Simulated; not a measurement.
## Charge state 0 of W_C in C (Fd-3m)

Wanted: the geometry of W_C at charge 0 in C (Fd-3m), and the states that it brings. We take a cell of 128 host atoms with 1 C taken out and 1 W put in.

Main program and level: unnamed code; plane-wave PAW DFT, PBEsol; relaxation and single points of a defect supercell.

### 1. The starting structure

The cell holds 128 atoms: 127 C and 1 W. Cell: a = 10.052 Å, b = 10.052 Å, c = 10.052 Å, α = 60.0°, β = 60.0°, γ = 60.0°. It derives from C (space group Fd-3m). Nearest the centre at fractional (0.500, 0.500, 0.500): W85 at 0.00 Å, C86 at 1.54 Å, C54 at 1.54 Å, C78 at 1.54 Å, C84 at 1.54 Å, C53 at 2.51 Å, C55 at 2.51 Å, C83 at 2.51 Å.

The host's dielectric constants go in as inputs: 5.87 for the electrons alone, 5.87 with the ions, from a response run on this crystal (DFPT, PBEsol) at that run's own cell.

The cell's shortest repeat is 10.1 Å.

The total moment is held at 2 μB.

### 2. Geometry, PBEsol

Each atom starts 0.05 Å or so off its site in a random direction: a symmetric start keeps its symmetry, and would miss off-centre moves and Jahn–Teller distortions. Forces are taken at one point at (¼, ¼, ¼). The moment is locked at 2 μB to get this spin state; other moments, where tried, are runs of their own.

The input, q0_M2.relax/input.yaml:

```yaml
crystal:
  lattice:
    - [0.0, 1.77688093, 1.77688093]
    - [1.77688093, 0.0, 1.77688093]
    - [1.77688093, 1.77688093, 0.0]
  atoms:
    - { symbol: C, position: [0.0, 0.0, 0.0] }
    - { symbol: C, position: [0.25, 0.25, 0.25] }
  supercell: [4, 4, 4]
  defects: [{ substitution: { at: 84, symbol: W } }]
basis:
  ecutwfc: 420
  xc_grid: 2
hamiltonian:
  xc: pbesol
  pseudopotentials: { kind: paw, paw: { folder: soft_1 }, xc_functional: pbe }
kpoints:
  mp_grid: { grid: [1, 1, 1], shift: [0.25, 0.25, 0.25] }
magnetization:
  spin_polarized: true
  initial_magnetization: 2
  spin_locking: { lock_magnetization: hard }
scf:
  occupations: { method: fixed }
  max_iter: 100
output:
  forces: true
  charged_corrections: { epsilon: 5.87, static_epsilon: 5.87 }
relax:
  f_tol: 0.02
  max_steps: 80
  random_displacement: { amplitude: 0.05, seed: 2001 }
checkpoint:
  write: "../q0_M2.relax.run"
  compress: false
  write_wavefunctions: true
  write_every: 100000
```

Run with:

```console
$ dft run input.yaml --threads 4 --pin off --max-ram 7536MiB --backend cpu --events-out ev --progress --plain --runs-dir out
```

Numbers of over 12 decimals in the logs are rounded to 6 here.

Output:

```text
[... repeated set-up lines and file paths are left out, and long positions are rounded to six places ...]
Engine: dft, aarch64-unknown-linux-gnu
Pseudopotentials: kind: paw
Pseudopotential: C, paw, valence charge 4, recommended cutoff 420 eV (normal), soft_1/C.paw
Pseudopotential: W, paw, valence charge 14, recommended cutoff 420 eV (normal), soft_1/W.paw
Functional definition: PBEsol
  exchange = pbesol_x
  correlation = pbesol_c
Crystal: 128 atoms, lattice volume = 718.100 Å³
Basis set: ecut = 420 eV, 14163 PW (Γ), exchange–correlation on 144×144×144 points (8 copies of the dense FFT grid, shifted against one another)
Bands: 390, of which v1, the nominal top of the filled ones, is band 261 counted from 1 (260 counted from 0)
Symmetry: 1 space group operations
k-points: 1
Non-local potential: C, projectors of the file, l = 0: 2, l = 1: 2, l = 2: 1
Non-local potential: W, projectors of the file, l = 0: 3, l = 1: 2, l = 2: 2, l = 3: 1
PAW form: soft (Blöchl's): semilocal exchange-correlation on the pseudo side does not see the compensation charge
PAW frozen core: C, regenerated for the run's functional, and the local potential with it (the file was generated under x = pbe(κ = 0.804, μ = 0.219515), c = pbe(β = 0.066725))
PAW frozen core: W, regenerated for the run's functional, and the local potential with it (the file was generated under x = pbe(κ = 0.804, μ = 0.219515), c = pbe(β = 0.066725))
PAW one-centre angular grid: C, 110 points (default); XC on 64 Gauss nodes
PAW one-centre angular grid: W, 590 points (default); XC on 64 Gauss nodes
Initial density: superposition of atomic densities (chi_scale 0.1, normalization cell)
Starting moments: Σ|m| = 2 μB on 128 of 128 sites
Initial wavefunctions: pseudopotential atomic-orbital guess
Functional: x = pbesol(κ = 0.804, μ = 0.123457), c = pbesol(β = 0.046)
SCF iter   1: F=—  HF=-41586.939436 eV  |F-HF|=—  |Δ(HF+E_count)|=         —  Δρ=7.33e-2 (↑7.33e-2 ↓7.31e-2)  dr2=1.15e2  dr2_m=3.58e-1  M=2.000 μB ∫|m|=2.005 μB  β_m=0.30  ethr=3.10e-3  ⟨swp⟩=4.0  Hψ=2638  notcnv=0  defer=238
preconditioner: auto → Resta (q_TF=auto, 2.587 Å⁻¹)  ε∞=4.4  [insulator: Δε(μ)=0.620 eV  Ē_g=17.128 eV  n_scr=180 (ndim 8)  ℏωp=31.4 eV  f_vac=0.000  ε∞_Penn≈4.4]
spin=Collinear: Resta preconditioning applied to the charge; magnetization (m = ρ↑ − ρ↓) channel mixes plain (no charge-response kernel on spin).
SCF iter   2: F=—  HF=-41566.005469 eV  |F-HF|=—  |Δ(HF+E_count)|=    2.09e1  Δρ=5.25e-2 (↑5.25e-2 ↓5.25e-2)  dr2=5.81e1  dr2_m=1.90e-1  M=2.000 μB ∫|m|=2.013 μB  β_m=0.65  ethr=3.10e-3  ⟨swp⟩=3.5  Hψ=1327  notcnv=0  defer=247
SCF iter   3: F=—  HF=-41543.903221 eV  |F-HF|=—  |Δ(HF+E_count)|=    2.21e1  Δρ=4.71e-3 (↑4.66e-3 ↓4.71e-3)  dr2=4.04e-1  dr2_m=6.63e-4  M=2.000 μB ∫|m|=2.141 μB  β_m=0.70  ethr=3.10e-3  ⟨swp⟩=3.0  Hψ=1206  notcnv=0  defer=251
SCF iter   4: F=—  HF=-41543.959882 eV  |F-HF|=—  |Δ(HF+E_count)|=   5.67e-2  Δρ=1.72e-3 (↑1.72e-3 ↓1.71e-3)  dr2=3.82e-2  dr2_m=1.19e-4  M=2.000 μB ∫|m|=2.163 μB  β_m=0.85  ethr=7.74e-5  ⟨swp⟩=2.5  Hψ=1201  notcnv=0  defer=253
SCF iter   5: F=—  HF=-41543.991351 eV  |F-HF|=—  |Δ(HF+E_count)|=   3.15e-2  Δρ=2.61e-4 (↑2.54e-4 ↓2.61e-4)  dr2=1.71e-3  dr2_m=1.56e-6  M=2.000 μB ∫|m|=2.171 μB  β_m=0.82  ethr=7.32e-6  ⟨swp⟩=3.5  Hψ=1010  notcnv=0  defer=254
SCF iter   6: F=—  HF=-41543.990682 eV  |F-HF|=—  |Δ(HF+E_count)|=   6.70e-4  Δρ=6.01e-5 (↑5.89e-5 ↓6.01e-5)  dr2=6.40e-5  dr2_m=1.99e-7  M=2.000 μB ∫|m|=2.172 μB  β_m=0.85  ethr=3.27e-7  ⟨swp⟩=2.0  Hψ=1169  notcnv=0  defer=251
SCF iter   7: F=-41543.990711 eV  HF=-41543.990713 eV  |F-HF|=1.80e-6  |Δ(HF+E_count)|=   3.12e-5  Δρ=1.56e-5 (↑1.52e-5 ↓1.56e-5)  dr2=5.00e-6  dr2_m=2.76e-8  M=2.000 μB ∫|m|=2.173 μB  ethr=1.92e-9  ⟨swp⟩=4.0  Hψ=1923  notcnv=0
SCF 1 converged in 7 iterations: F = -41543.990711 eV  dr2 = 5.00e-6
  greatest PAW one-centre occupation: 1.002 electrons in one spin orbital (limit 2), on the W atom at site 84 (counted from 0), in its partial waves of l = 1
relax step   1: F+E_penalty+E_count = -41543.99071101 eV  Δ(F+E_penalty+E_count) = +0.000e0 eV  max|allowed force component| = 1.863e1 eV/Å  Δτ_max = 0.0000 Å  (7 SCF iters, dr2 threshold 1.00e-5 eV, accepted)
[... the SCF cycles and remarks between the steps are left out from here to the last step ...]
relax step   2: F+E_penalty+E_count = -41562.78745245 eV  Δ(F+E_penalty+E_count) = -1.880e1 eV  max|allowed force component| = 5.967e0 eV/Å  Δτ_max = 0.1983 Å  (6 SCF iters, dr2 threshold 1.00e-4 eV, accepted)
relax step   3: F+E_penalty+E_count = -41566.97254039 eV  Δ(F+E_penalty+E_count) = -4.185e0 eV  max|allowed force component| = 2.299e-1 eV/Å  Δτ_max = 0.1609 Å  (6 SCF iters, dr2 threshold 1.00e-4 eV, accepted)
relax step   4: F+E_penalty+E_count = -41566.99318016 eV  Δ(F+E_penalty+E_count) = -2.064e-2 eV  max|allowed force component| = 1.320e-1 eV/Å  Δτ_max = 0.0090 Å  (5 SCF iters, dr2 threshold 3.30e-6 eV, accepted)
relax step   5: F+E_penalty+E_count = -41566.95295077 eV  Δ(F+E_penalty+E_count) = +4.023e-2 eV  max|allowed force component| = 6.374e-1 eV/Å  Δτ_max = 0.0619 Å  (6 SCF iters, dr2 threshold 1.09e-6 eV, rejected (line search))
SCF iter   1: F=—  HF=-41566.993464 eV  |F-HF|=—  |Δ(HF+E_count)|=         —  Δρ=1.92e-3 (↑1.67e-3 ↓1.92e-3)  dr2=2.93e-2  dr2_m=9.02e-3  M=2.000 μB ∫|m|=2.172 μB  β_m=0.30  ethr=5.35e-5  ⟨swp⟩=6.0  Hψ=1505  notcnv=0  defer=254
SCF iter   2: F=—  HF=-41566.993162 eV  |F-HF|=—  |Δ(HF+E_count)|=   3.02e-4  Δρ=1.35e-3 (↑1.18e-3 ↓1.35e-3)  dr2=1.19e-2  dr2_m=4.85e-3  M=2.000 μB ∫|m|=2.172 μB  β_m=0.61  ethr=5.61e-6  ⟨swp⟩=2.0  Hψ=826  notcnv=0  defer=254
SCF iter   3: F=—  HF=-41566.995372 eV  |F-HF|=—  |Δ(HF+E_count)|=   2.21e-3  Δρ=1.84e-4 (↑1.78e-4 ↓1.84e-4)  dr2=1.53e-4  dr2_m=1.26e-4  M=2.000 μB ∫|m|=2.173 μB  β_m=0.67  ethr=2.27e-6  ⟨swp⟩=3.0  Hψ=1067  notcnv=0  defer=253
SCF iter   4: F=—  HF=-41566.995558 eV  |F-HF|=—  |Δ(HF+E_count)|=   1.86e-4  Δρ=3.13e-5 (↑3.13e-5 ↓2.84e-5)  dr2=8.21e-6  dr2_m=3.04e-6  M=2.000 μB ∫|m|=2.173 μB  β_m=0.73  ethr=2.94e-8  ⟨swp⟩=3.0  Hψ=1071  notcnv=0  defer=247
SCF iter   5: F=—  HF=-41566.994850 eV  |F-HF|=—  |Δ(HF+E_count)|=   7.08e-4  Δρ=8.06e-6 (↑7.05e-6 ↓8.06e-6)  dr2=6.46e-7  dr2_m=1.42e-7  M=2.000 μB ∫|m|=2.172 μB  β_m=0.79  ethr=1.57e-9  ⟨swp⟩=3.0  Hψ=1060  notcnv=0  defer=244
iter 6 did not close the SCF: its close was put off for a magnetic moment that had not settled (scf_convergence_deferred on its scf_iter line)
SCF iter   6: F=-41566.994850 eV  HF=-41566.994850 eV  |F-HF|=9.97e-9  |Δ(HF+E_count)|=   2.55e-7  Δρ=1.91e-6 (↑1.91e-6 ↓1.85e-6)  dr2=5.33e-8  dr2_m=7.81e-9  M=2.000 μB ∫|m|=2.172 μB  β_m=0.82  ethr=1.92e-11  ⟨swp⟩=4.5  Hψ=1939  notcnv=0
SCF iter   7: F=-41566.994850 eV  HF=-41566.994850 eV  |F-HF|=5.38e-10  |Δ(HF+E_count)|=   1.18e-8  Δρ=4.58e-7 (↑4.14e-7 ↓4.58e-7)  dr2=2.99e-9  dr2_m=4.74e-10  M=2.000 μB ∫|m|=2.172 μB  ethr=1.02e-11  ⟨swp⟩=1.0  Hψ=1856  notcnv=0
SCF 6 converged in 7 iterations: F = -41566.994850 eV  dr2 = 2.99e-9
relax step   6: F+E_penalty+E_count = -41566.99485029 eV  Δ(F+E_penalty+E_count) = -1.670e-3 eV  max|allowed force component| = 7.631e-3 eV/Å  Δτ_max = 0.0099 Å  (7 SCF iters, accepted)
NSCF: frozen V_eff on 1 k-points
the band table was solved once a step of the walk had ended and its energy, with any forces and stress, was formed, with the checks that follow a solve (3675 applications of the Hamiltonian). They found nothing against the state; [...]
SCF converged after 7 iterations
Stability checked in part: among states of this total moment the steps that led to this state did not find it unstable. No probe was made; neither looks for a lower state of another moment (fixed_total_moment; see scf.lower_state_search)
Magnetization: 2.0000 μB (262.0000 up, 260.0000 down)
Absolute magnetization: 2.1739 μB (∫|ρ↑−ρ↓|, with the PAW one-centre terms)
Spin contamination: 0.0053 ħ² per cell (⟨S²⟩ above its minimum at these occupations)
Per-site moments (μB) at R_I (Å): [(-3.6916077306353656e-6, 0.634204), (-6.127812482173803e-5, 0.633977), (6.282482059376057e-5, 0.633689), [... 125 left out ...]
Free energy (F): -41566.994850 eV
Harris-Foulkes:  -41566.994850 eV  (|F-HF|=5.38e-10)
Internal energy: -41566.994850 eV  (E = F + TS)
E sigma→0 (E₀):  -41566.994850 eV
Fermi energy:    15.446469 (↑ 15.446469, ↓ 13.717061) eV
--- Per-component energies (eV) ---
  E_band       = 2277.907909
  E_kinetic    = 11940.740307
  E_local      = -7749.665170  (includes V_loc(G=0)·N_el)
  E_nonlocal   = 2905.179661
  E_hartree    = 2036.783655
  E_xc         = -6312.924203
  E_vxc        = -7723.878623  (∫ρ·V_xc dr)
  E_paw        = -20662.577058  (= ΣΔE_a)
  E_vpaw       = -1168.039089  (= ΣTr[D̂ρ^β])
  E_aug_tail   = 0.002753  (compensation charges beyond the density's cutoff)
  E_ewald      = -23727.436415
  E_core_change = 2.901620  (= ΣΔE_core)
  E_smearing   = -0.000000  (= −TS)
  E_closure    = 0.000000  (closes the sum)
  Σ components = -41566.994850   (vs F -41566.994850, Δ=0.00e0)
--- Forces (eV/Å), atoms counted from 1 ---
  atom   1  C      0.00144381    -0.00022586    -0.00135947
  atom   2  C     -0.00307595    -0.00117567     0.00030332
  [... 50 atoms left out ...]
  atom  53  C     -0.00115223    -0.00062361    -0.00029854
  atom  54  C      0.00395039     0.00019682     0.00431117
  atom  55  C      0.00059476     0.00504797     0.00121733
  [... 5 atoms left out ...]
  atom  61  C      0.00195594     0.00136618     0.00238084
  [... 16 atoms left out ...]
  atom  78  C      0.00220429    -0.00104681    -0.00071237
  atom  79  C      0.00131691     0.00396008    -0.00397831
  [... 4 atoms left out ...]
  atom  84  C      0.00177794     0.00257920     0.00475551
  atom  85  W     -0.00763040    -0.00666479    -0.00680740
  atom  86  C      0.00024544     0.00628550     0.00003289
  atom  87  C     -0.00081964    -0.00102558    -0.00266031
  [... 41 atoms left out ...]
  max |Σ_I F_I| component: 1.35e-5 eV/Å
--- Band table (eV) ---
  k-point 0 ↑: bands = ["-57.6576", "-22.6486", "-22.6235", "-22.6234", [... 382 left out ...] "24.7571", "24.7922", "24.8420", "24.8421"]
  k-point 0 ↓: bands = ["-57.0603", "-21.8414", "-21.8413", "-21.8243", [... 382 left out ...] "24.7673", "24.8131", "24.8571", "24.8571"]
--- Relaxed structure (6 steps of the walk, 5 accepted, 0 SCFs on fresh bases) ---
  F+E_penalty+E_count = -41566.99485029 eV   max|allowed force component| = 7.631e-3 eV/Å
  atoms:
    - { symbol: C, position: [0.000249, -0.000542, 9.49896411758811e-5] }
    - { symbol: C, position: [0.062772, 0.061984, 0.062637] }
    [... 50 atoms left out ...]
    - { symbol: C, position: [0.242494, 0.500703, 0.501348] }
    - { symbol: C, position: [0.273038, 0.575487, 0.576155] }
    - { symbol: C, position: [0.243002, 0.500518, 0.755344] }
    [... 5 atoms left out ...]
    - { symbol: C, position: [0.243024, 0.754684, 0.501157] }
    [... 16 atoms left out ...]
    - { symbol: C, position: [0.576315, 0.272241, 0.576145] }
    - { symbol: C, position: [0.501308, 0.242239, 0.755330] }
    [... 4 atoms left out ...]
    - { symbol: C, position: [0.576293, 0.575487, 0.272905] }
    - { symbol: W, position: [0.499341, 0.498546, 0.499211] }
    - { symbol: C, position: [0.575189, 0.574421, 0.575042] }
    - { symbol: C, position: [0.501540, 0.500753, 0.754946] }
    [... 41 atoms left out ...]
```

Run time: 2.6 min. Hardware: 4 threads of Arm Neoverse V2, shared host; peak memory 3.3 GiB; 10 min of CPU time.

Relaxation path:

| step | energy less that of the first step (eV) | largest force component (eV/Å) |
| --- | --- | --- |
| 1 | 0.0000 | 18.6296 |
| 2 | -18.7967 | 5.9672 |
| 3 | -22.9818 | 0.2299 |
| 4 | -23.0025 | 0.1320 |
| 5 | -22.9622 | 0.6374 |
| 6 | -23.0041 | 0.0076 |

Relaxation step 5 was tried and not accepted.

The atoms that moved most (Å, from the sites as typed, ahead of the random displacement, the mean shift of all atoms taken out):

| atom | dx | dy | dz | length |
| --- | --- | --- | --- | --- |
| C78 | -0.186 | 0.192 | -0.186 | 0.326 |
| C54 | 0.192 | -0.186 | -0.186 | 0.326 |
| C84 | -0.186 | -0.186 | 0.192 | 0.326 |
| C86 | 0.177 | 0.177 | 0.177 | 0.306 |
| C83 | -0.047 | -0.046 | 0.018 | 0.068 |
| C53 | 0.017 | -0.046 | -0.046 | 0.068 |
| C77 | -0.047 | 0.017 | -0.046 | 0.068 |
| C109 | -0.044 | 0.045 | -0.014 | 0.064 |

The largest force component ends at 0.0076 eV/Å, within the tolerance of 0.02 eV/Å. The energy fell by 23.00 eV, counted from the randomly displaced start.

Neighbours of W85 at the end:

| atom | distance (Å) |
| --- | --- |
| C54 | 1.857 |
| C78 | 1.857 |
| C84 | 1.857 |
| C86 | 1.868 |
| C77 | 2.560 |
| C53 | 2.560 |
| C83 | 2.560 |
| C79 | 2.575 |
| C91 | 2.576 |
| C61 | 2.576 |
| C55 | 2.576 |
| C115 | 2.576 |
| C109 | 2.576 |
| C87 | 2.593 |
| C117 | 2.593 |
| C93 | 2.593 |

(Continued in part 2 of 2.)

[Logs are printed without paths, hosts, clocks, repeated set-up lines and the standing remarks that a program may print on its own settings, such as how far it seeks lower states.]

[Hosts, paths, dates, database ids (printed as entryN), source tags and the programs' standing remarks are cut or masked in the printed files.]

[A defect's name tells the site on which it was built; relaxed atoms can leave that site.]

[For some hosts the program warned that the k-mesh of the response run may be too coarse for force constants and the static dielectric constant; such warnings are not shown here.]
